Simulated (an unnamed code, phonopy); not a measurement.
# PbS (Galena): free energy at 0 K against volume, fitted and tested on a withheld row

The database entry behind the starting cell differs from later determinations by our own check (about 0.1 % short), so it need not match the best structure at ambient conditions.

System: PbS (Galena), 1 Pb and 1 S in the cell, space group Fm-3m. From the study “PbS (Galena, Fm-3m): phonons against volume”.

Method: DFT LDA, scalar-relativistic, plane waves, PAW (unnamed code). Settings shared by all rows: cutoff 420 eV, Gaussian occupations. The gap is near zero in part of this series and the runs use smearing, so partly filled states at the band edge can make or hide a soft mode on these k-meshes; denser meshes were not tried.

Computed values, one withheld:

| volume (Å³/atom) | free energy at 0 K (meV/atom) |
| --- | --- |
| 24.226 | 6.58 |
| 24.976 | 0.56 |
| 25.35 | ? |
| 25.725 | 3.60 |
| 26.224 | 9.99 |

**Question.** Choose a law, fit it, and give the withheld free energy at 0 K (volume = 25.35 Å³/atom).

**Law.** Energy against volume follows the Birch–Murnaghan form, which is a polynomial in the Eulerian strain: second order (which fixes B′ at 4), a parabola in t = (V/25.35)^(−2/3) − 1. In symbols, E = c0 + c1 t + c2 t², with free energy at 0 K in meV/atom.

**Fit.** Least squares on 4 rows gives c0 = 1.0316, c1 = -156.004 and c2 = 10968.6.

| volume (Å³/atom) | t | computed | fit | computed − fit |
| --- | --- | --- | --- | --- |
| 24.226 | 0.030697 | 6.58 | 6.578 | 0.002 |
| 24.976 | 0.0099582 | 0.56 | 0.566 | -0.006 |
| 25.725 | -0.0097419 | 3.60 | 3.592 | 0.008 |
| 26.224 | -0.022344 | 9.99 | 9.994 | -0.004 |

The slope vanishes at t = 0.007111, so the minimum lies at V = 25.35 × (1 + t)^(−3/2) = 25.08 Å³/atom. There B = V d²E/dV² = (4/9)(1 + t)² (d²E/dt²) / V = 63.2 GPa.

**Prediction.** At volume = 25.35 Å³/atom, t = 0, so the law predicts 1.032 meV/atom. The computed value is 1.04 meV/atom, 0.008 above the prediction. The row lies between fitted rows, so this is an interpolation.

Measured cost of this study's runs, whether or not they are used above (unnamed code, LDA, PbS, 2 atoms, cutoff 420 eV), all on 4 threads of Arm Neoverse V2, shared host:

| run | k-mesh | q-mesh | runs | wall time |
| --- | --- | --- | --- | --- |
| SCF | 6×6×6 | – | 1 | 0.82 s |
| cell relaxation | 10×10×10 | – | 1 | 2.5 s |
| cell relaxation | 12×12×12 | – | 1 | 1.6 s |
| DFPT phonons | 12×12×12 | 4×4×4 | 6 | 3.5 to 4.1 min each |
| SCF | 12×12×12 | – | 5 | 0.71 to 1.2 s each |

[Hosts, paths, dates, database ids (printed as entryN), source tags and the programs' standing remarks are cut or masked in the printed files.]

[A step with changed settings may run another functional than the one named; its input shows which.]
